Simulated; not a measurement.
**MgSiP2 (I-42d): the LDA gap against the k mesh of the density**

Wanted: the cheapest k mesh of the density that holds the LDA gap of MgSiP2 (I-42d).

Method: DFT, LDA, plane waves, PAW; PAW set soft_1.

## (1) The structure

Symmetry: I-42d, No. 122, tetragonal system. The conventional cell has a = 5.721 Å, b = 5.721 Å, c = 10.095 Å, α = 90.00°, β = 90.00°, γ = 90.00°. Nearest to Mg lie 4 P at 2.54 Å. Nearest to Si lie 4 P at 2.25 Å. Nearest to P lie 2 Si at 2.25 Å and 2 Mg at 2.54 Å. Farther neighbours are not listed.

Geometry: measured cell, ions relaxed with LDA. The runs that relaxed it are not among those shown.

## (2) k mesh of the density: 2×2×2

input.yaml

```yaml
crystal:
  lattice:
    - [-2.8605, 2.8605, 5.0475]
    - [2.8605, -2.8605, 5.0475]
    - [2.8605, 2.8605, -5.0475]
  atoms:
    - { symbol: Mg, position: [0.5, 0.5, 0.0] }
    - { symbol: Mg, position: [0.25, 0.75, 0.5] }
    - { symbol: Si, position: [0.0, 0.0, 0.0] }
    - { symbol: Si, position: [0.75, 0.25, 0.5] }
    - { symbol: P, position: [0.375, 0.3328759064, 0.4578759064] }
    - { symbol: P, position: [0.6671240936, 0.125, 1.0421240936] }
    - { symbol: P, position: [0.875, 0.9171240936, 0.5421240936] }
    - { symbol: P, position: [0.0828759064, 0.625, -0.0421240936] }
kpoints:
  mp_grid: { grid: [2, 2, 2] }
  band_path:
    path:
      - [0.0, 0.0, 0.0]
      - [0.0, 0.0, 0.5]
      - [0.25, 0.25, 0.25]
      - [0.0, 0.5, 0.0]
      - [0.5, 0.5, -0.5]
      - [0.33029181, 0.66970819, -0.33029181]
      - [-0.33029181, 0.33029181, 0.33029181]
      - [-0.16058362, 0.16058362, 0.5]
    npoints: 1
hamiltonian:
  xc: lda
  pseudopotentials: { kind: paw, paw: { folder: soft_1 }, xc_functional: pbe }
scf:
  occupations: { method: fixed }
  n_extra_bands: 6
output:
  eigenvalues: true
```

Run with:

```
$ dft run input.yaml --threads 3 --pin off --max-ram 92160MiB --backend cuda --events-out ev --progress --plain --runs-dir out --devices 1 --max-vram 13GiB
```

Numbers of over 12 decimals in the logs are rounded to 6 here.

The log of the run:

```text
scf.n_extra_bands = 6 over 24 filled bands (N_el = 48.0): the run solves 30 bands
GPUs: using 1 of 1 available (devices: 1).
Engine: dft, x86_64-unknown-linux-gnu
Pseudopotentials: kind: paw
Pseudopotential: Mg, paw, valence charge 10, recommended cutoff 420 eV (normal), soft_1/Mg.paw
Pseudopotential: Si, paw, valence charge 4, recommended cutoff 420 eV (normal), soft_1/Si.paw
Pseudopotential: P, paw, valence charge 5, recommended cutoff 420 eV (normal), soft_1/P.paw
Functional definition: SPW92
  exchange = slater_x
  correlation = pw_c
concurrent solve slots: 2 of 3 are kept, ahead of what memory takes: no pass of the eigensolver takes more rounds on 2
device memory: the entry about to start is reckoned to put 2.3 GiB on a device that reports 32.8 GiB free (of which the cap on the GPU budget leaves the run 13.0 GiB)
GPU FFT provider: cuFFT
GPU libraries: cuBLAS 13.8.2, cuFFT 12.4.0, cuSOLVER 12.3.4
Crystal: 8 atoms, lattice volume = 165.204 Å³
Basis set: ecut = 420 eV, 3249 PW (Γ)
Bands: 30, of which v1, the nominal top of the filled ones, is band 24 counted from 1 (23 counted from 0)
Symmetry: 8 space group operations
Space group: I-42d (ITA 122), of the structure as read, at distance tolerance 5.5e-5 Å
k-points: 4 of 8
Non-local potential: Mg, projectors of the file, l = 0: 3, l = 1: 2, l = 2: 1
Non-local potential: Si, projectors of the file, l = 0: 2, l = 1: 2, l = 2: 1
Non-local potential: P, projectors of the file, l = 0: 2, l = 1: 2, l = 2: 1
PAW form: soft (Blöchl's): semilocal exchange-correlation on the pseudo side does not see the compensation charge
PAW frozen core: Mg, regenerated for the run's functional, and the local potential with it (the file was generated under x = pbe(κ = 0.804, μ = 0.219515), c = pbe(β = 0.066725))
PAW frozen core: Si, regenerated for the run's functional, and the local potential with it (the file was generated under x = pbe(κ = 0.804, μ = 0.219515), c = pbe(β = 0.066725))
PAW frozen core: P, regenerated for the run's functional, and the local potential with it (the file was generated under x = pbe(κ = 0.804, μ = 0.219515), c = pbe(β = 0.066725))
PAW one-centre angular grid: Mg, 110 points (default); XC on 64 Gauss nodes
PAW one-centre angular grid: Si, 110 points (default); XC on 64 Gauss nodes
PAW one-centre angular grid: P, 110 points (default); XC on 64 Gauss nodes
Initial density: superposition of atomic densities (chi_scale 0.1, normalization cell, long waves kept (reshape's long-wave potential 0.02 eV rms))
Initial wavefunctions: pseudopotential atomic-orbital guess
GPU buffer pool allocated for 91125 grid points (all kernels)
GPU transforms: local potential and band sums: pruned to the plane-wave sphere, on 45×45×45
Functional: x = slater, c = lda
SCF iter   1: F=—  HF=-7928.732149 eV  |F-HF|=—  |Δ(HF+E_count)|=         —  Δρ=4.34e-2  dr2=3.69e0  ethr=3.10e-3  ⟨swp⟩=6.2  Hψ=552  notcnv=0  defer=13
preconditioner: auto → Resta (q_TF=auto, 2.220 Å⁻¹)  ε∞=4.9  [insulator: Δε(μ)=1.670 eV  Ē_g=8.329 eV  n_scr=34 (ndim 8)  ℏωp=16.3 eV  f_vac=0.000  ε∞_Penn≈4.9]
SCF iter   2: F=—  HF=-7927.831838 eV  |F-HF|=—  |Δ(HF+E_count)|=   9.00e-1  Δρ=2.30e-2  dr2=9.20e-1  ethr=3.10e-3  ⟨swp⟩=2.5  Hψ=202  notcnv=0  defer=14
SCF iter   3: F=—  HF=-7927.580780 eV  |F-HF|=—  |Δ(HF+E_count)|=   2.51e-1  Δρ=3.42e-3  dr2=2.76e-2  ethr=1.92e-3  ⟨swp⟩=2.5  Hψ=174  notcnv=0  defer=14
SCF iter   4: F=—  HF=-7927.578107 eV  |F-HF|=—  |Δ(HF+E_count)|=   2.67e-3  Δρ=8.83e-4  dr2=1.37e-3  ethr=5.75e-5  ⟨swp⟩=2.5  Hψ=174  notcnv=0  defer=16
SCF iter   5: F=—  HF=-7927.578443 eV  |F-HF|=—  |Δ(HF+E_count)|=   3.35e-4  Δρ=1.15e-4  dr2=2.66e-5  ethr=2.86e-6  ⟨swp⟩=2.0  Hψ=171  notcnv=0  defer=16
SCF iter   6: F=—  HF=-7927.578526 eV  |F-HF|=—  |Δ(HF+E_count)|=   8.32e-5  Δρ=2.91e-5  dr2=1.48e-6  ethr=5.54e-8  ⟨swp⟩=2.2  Hψ=217  notcnv=0  defer=16
SCF iter   7: F=—  HF=-7927.578526 eV  |F-HF|=—  |Δ(HF+E_count)|=   1.23e-7  Δρ=7.36e-6  dr2=1.04e-7  ethr=2.08e-10  ⟨swp⟩=14.8  Hψ=694  notcnv=0
SCF iter   8: F=-7927.578526 eV  HF=-7927.578526 eV  |F-HF|=1.27e-11  |Δ(HF+E_count)|=   1.91e-8  Δρ=1.71e-6  dr2=5.20e-9  ethr=2.08e-10  ⟨swp⟩=2.0  Hψ=232  notcnv=0
SCF 1 converged in 8 iterations: F = -7927.578526 eV  dr2 = 5.20e-9
[...]
device memory: the entry about to start is reckoned to put 2.3 GiB on a device that reports 34.5 GiB free (of which the cap on the GPU budget leaves the run 13.0 GiB)
NSCF: frozen V_eff on 8 k-points
SCF converged after 8 iterations
Free energy (F): -7927.578526 eV
Harris-Foulkes:  -7927.578526 eV  (|F-HF|=1.27e-11)
Internal energy: -7927.578526 eV  (E = F + TS)
E sigma→0 (E₀):  -7927.578526 eV
Fermi energy:    5.242572 eV
--- Per-component energies (eV) ---
  E_band       = -698.055467
  E_kinetic    = 501.729444
  E_local      = -4096.843678  (includes V_loc(G=0)·N_el)
  E_nonlocal   = 572.358524
  E_hartree    = 1430.901095
  E_xc         = -455.164889
  E_vxc        = -411.871277  (∫ρ·V_xc dr)
  E_paw        = -3646.544756  (= ΣΔE_a)
  E_vpaw       = -125.228959  (= ΣTr[D̂ρ^β])
  E_aug_tail   = -0.000197  (compensation charges beyond the density's cutoff)
  E_ewald      = -2234.953096
  E_core_change = 0.939027  (= ΣΔE_core)
  E_smearing   = -0.000000  (= −TS)
  E_closure    = 0.000000  (closes the sum)
  Σ components = -7927.578526   (vs F -7927.578526, Δ=0.00e0)
--- Band table (eV) ---
  k-point 0: bands = [... 20 lower, 3.4687, 4.9153, 4.9153, 5.2426, 6.3817, 7.4351, 7.9995, 9.0016, ... 2 higher]
  k-point 1: bands = [... 20 lower, 4.3254, 4.3254, 4.8459, 4.8459, 7.4458, 7.4458, 8.4682, 8.4682, ... 2 higher]
  k-point 2: bands = [... 20 lower, 3.8568, 4.0539, 4.5590, 4.6752, 7.8848, 8.4475, 8.5218, 9.2453, ... 2 higher]
  k-point 3: bands = [... 20 lower, 3.3259, 3.3259, 4.6354, 4.6354, 7.0530, 7.0530, 7.0980, 7.0980, ... 2 higher]
```

Run time: 9.6 s. Hardware: 1 × NVIDIA H100 80GB HBM3 (shared by 6 runs) with 3 threads of AMD EPYC 7R13 (Zen 3), shared host; peak memory 0.88 GiB; 6.2 s of CPU time.

Reading the cycles: dr2 is the Hartree energy of the density residual (eV), the measure of convergence; HF is the Harris–Foulkes estimate of the energy, which meets the free energy F at convergence.

Numbers from this step:

```
gap                  : 1.139 eV
valence top at       : Γ
conduction bottom at : Γ
least direct gap     : 1.139 eV
```

The gap is direct, at Γ.

## (3) k mesh of the density: 4×4×4

Edit input.yaml of step 2 so:

```diff
@@ -15,3 +15,3 @@
 kpoints:
-  mp_grid: { grid: [2, 2, 2] }
+  mp_grid: { grid: [4, 4, 4] }
   band_path:
@@ -35 +35,5 @@
   eigenvalues: true
+  write_density: true
+  write_potential: true
+  elf: true
+  volumetric_format: npy
```

The log of the run:

```text
[...]
GPUs: using 1 of 1 available (devices: 1).
[...]
GPU FFT provider: cuFFT
GPU libraries: cuBLAS 13.8.2, cuFFT 12.4.0, cuSOLVER 12.3.4
Crystal: 8 atoms, lattice volume = 165.204 Å³
Basis set: ecut = 420 eV, 3249 PW (Γ)
Bands: 30, of which v1, the nominal top of the filled ones, is band 24 counted from 1 (23 counted from 0)
[... 1 set-up line as in the run before ...]
[...]
--- Band table (eV; the first three rows and the last of 13) ---
  k-point 0: bands = [... 20 lower, 3.4560, 4.9023, 4.9023, 5.2256, 6.3788, 7.4326, 7.9918, 8.9971, ... 2 higher]
  k-point 1: bands = [... 20 lower, 3.6924, 4.2089, 4.3446, 4.7224, 7.1770, 8.2657, 8.9196, 9.0631, ... 2 higher]
  k-point 2: bands = [... 20 lower, 4.3115, 4.3115, 4.8291, 4.8291, 7.4395, 7.4395, 8.4639, 8.4639, ... 2 higher]
  k-point 12: bands = [... 20 lower, 3.3165, 3.3165, 4.6180, 4.6180, 7.0495, 7.0495, 7.0931, 7.0931, ... 2 higher]
[key lines of the parts left out:]
SCF converged after 7 iterations
Free energy (F): -7927.767105 eV
Fermi energy:    5.225620 eV
```

Run time: 12 s. Hardware: 1 × NVIDIA H100 80GB HBM3 (shared by 6 runs) with 3 threads; peak memory 0.85 GiB.

Numbers from this step:

```yaml
gap: 1.153 eV
valence_top_at: Γ
conduction_bottom_at: Γ
least_direct_gap: 1.153 eV
```

The gap is 1.153 eV, +0.014 eV from the run before at this level.

## (4) k mesh of the density: 6×6×6 (the default)

input.yaml, the sections that differ from step 3:

```yaml
kpoints:
  mp_grid: { grid: [6, 6, 6] }
  band_path:
    path:
      - [[0.0, 0.0, 0.0], [0.0, 0.0, 0.5], [0.25, 0.25, 0.25], [0.0, 0.5, 0.0], [0.0, 0.0, 0.0], [0.5, 0.5, -0.5], [0.33029181, 0.66970819, -0.33029181]]
      - [[-0.33029181, 0.33029181, 0.33029181], [0.0, 0.0, 0.0]]
      - [[0.0, 0.0, 0.5], [-0.16058362, 0.16058362, 0.5]]
      - [[0.5, 0.5, -0.16058362], [0.5, 0.5, -0.5]]
    npoints: 10
scf:
  occupations: { method: fermi_dirac, width: 0.02 }
  n_extra_bands: 6
# crystal, hamiltonian, output: as in step 3
```

The log of the run:

```text
[...]
GPUs: using 1 of 1 available (devices: 1).
[...]
GPU FFT provider: cuFFT
GPU libraries: cuBLAS 13.8.2, cuFFT 12.4.0, cuSOLVER 12.3.4
Crystal: 8 atoms, lattice volume = 165.204 Å³
Basis set: ecut = 420 eV, 3249 PW (Γ)
Bands: 30, of which v1, the nominal top of the filled ones, is band 24 counted from 1 (23 counted from 0)
[... 1 set-up line as in the run before ...]
[...]
--- Band table (eV; the first three rows and the last of 30) ---
  k-point 0: bands = [... 20 lower, 3.4560, 4.9023, 4.9023, 5.2255, 6.3787, 7.4326, 7.9917, 8.9970, ... 2 higher]
  k-point 1: bands = [... 20 lower, 3.5505, 4.1073, 4.7744, 4.8138, 6.8471, 8.3482, 8.3722, 8.9787, ... 2 higher]
  k-point 2: bands = [... 20 lower, 3.8601, 3.9809, 4.5237, 4.6822, 7.4994, 8.0402, 8.7194, 8.9735, ... 2 higher]
  k-point 29: bands = [... 20 lower, 3.3164, 3.3164, 4.6180, 4.6180, 7.0495, 7.0495, 7.0930, 7.0930, ... 2 higher]
[key lines of the parts left out:]
SCF converged after 8 iterations
Free energy (F): -7927.767860 eV
Fermi energy:    5.802101 eV
```

It took 15 s on 1 × NVIDIA H100 80GB HBM3 (shared by 6 runs) with 3 threads; peak memory 0.9 GiB; 10 s of CPU time.

This step gave:

| Quantity | Value |
| --- | --- |
| gap | 1.153 eV |
| valence top at | Γ |
| conduction bottom at | Γ |
| least direct gap | 1.153 eV |

The gap is 1.153 eV, as in the run before at this level.

## (5) k mesh of the density: 8×8×8

input.yaml, the sections that differ from step 4:

```yaml
kpoints:
  mp_grid: { grid: [8, 8, 8] }
  band_path:
    path:
      - [0.0, 0.0, 0.0]
      - [0.0, 0.0, 0.5]
      - [0.25, 0.25, 0.25]
      - [0.0, 0.5, 0.0]
      - [0.5, 0.5, -0.5]
      - [0.33029181, 0.66970819, -0.33029181]
      - [-0.33029181, 0.33029181, 0.33029181]
      - [-0.16058362, 0.16058362, 0.5]
    npoints: 1
scf:
  occupations: { method: fixed }
  n_extra_bands: 6
output:
  eigenvalues: true
# crystal, hamiltonian: as in step 4
```

The log of the run:

```text
[...]
GPUs: using 1 of 1 available (devices: 1).
[...]
GPU FFT provider: cuFFT
GPU libraries: cuBLAS 13.8.2, cuFFT 12.4.0, cuSOLVER 12.3.4
Crystal: 8 atoms, lattice volume = 165.204 Å³
Basis set: ecut = 420 eV, 3249 PW (Γ)
Bands: 30, of which v1, the nominal top of the filled ones, is band 24 counted from 1 (23 counted from 0)
[... 1 set-up line as in the run before ...]
[...]
--- Band table (eV; the first three rows and the last of 59) ---
  k-point 0: bands = [... 20 lower, 3.4560, 4.9022, 4.9022, 5.2254, 6.3787, 7.4326, 7.9917, 8.9969, ... 2 higher]
  k-point 1: bands = [... 20 lower, 3.5671, 4.3202, 4.8516, 4.9603, 6.6895, 7.9661, 8.3504, 8.9909, ... 2 higher]
  k-point 2: bands = [... 20 lower, 3.6923, 4.2088, 4.3444, 4.7223, 7.1770, 8.2655, 8.9195, 9.0630, ... 2 higher]
  k-point 58: bands = [... 20 lower, 3.3164, 3.3164, 4.6180, 4.6180, 7.0495, 7.0495, 7.0930, 7.0930, ... 2 higher]
[key lines of the parts left out:]
SCF converged after 8 iterations
Free energy (F): -7927.767916 eV
Fermi energy:    5.225433 eV
```

Run time: 16 s. Hardware: 1 × NVIDIA H100 80GB HBM3 (shared by 6 runs) with 3 threads; peak memory 0.86 GiB; 12 s of CPU time.

This step gave:

| Quantity | Value |
| --- | --- |
| gap | 1.153 eV |
| valence top at | Γ |
| conduction bottom at | Γ |
| least direct gap | 1.153 eV |

The gap is 1.153 eV, as in the run before at this level.

## (6) The series

Differences are against the last row; a negative gap means that bands overlap, and a run with a band path holds that path's time. Times are wall times on 1 × NVIDIA H100 80GB HBM3 (shared by 6 runs) with 3 threads of AMD EPYC 7R13 (Zen 3), shared host, good to a factor of about two.

```tsv
k mesh of the density	gap (eV)	direct gap (eV)	gap error (eV)	energy error (meV/atom)	irreducible k	time
2×2×2	1.139	1.139	−0.014	+23.7	4	9.6 s
4×4×4	1.153	1.153	−0.0001	+0.1	13	12 s
6×6×6	1.153	1.153	+0.000	+0.0	30	15 s
8×8×8	1.153	1.153	+0.000	+0.0	59	16 s
```

## (7) Results

```json
{
  "2×2×2": "1.139 eV",
  "4×4×4": "1.153 eV",
  "6×6×6": "1.153 eV",
  "8×8×8": "1.153 eV"
}
```

In words: The gap holds to 0.02 eV from 2×2×2 on, the cheapest setting tried. At 2×2×2 the gap is off by −0.014 eV and the energy by +24 meV/atom. The gap is read over the mesh and added points near the edges, so meshes differ mainly through the density and, for a hybrid, the exchange operator.

[Paths, hosts, dates, memory and timing lines, banners, echoed tables and standing remarks are left out of the program output.]

[Logs are printed without paths, hosts, clocks, repeated set-up lines and the standing remarks that a program may print on its own settings, such as how far it seeks lower states.]

[Runs of the session that timed out or met a known fault of the program may be left out.]

[Cells called generated may have been cut or substituted from an entry of the Crystallography Open Database or the Materials Project.]

[Hosts, paths, dates, database ids (printed as entryN), source tags and the programs' standing remarks are cut or masked in the printed files.]
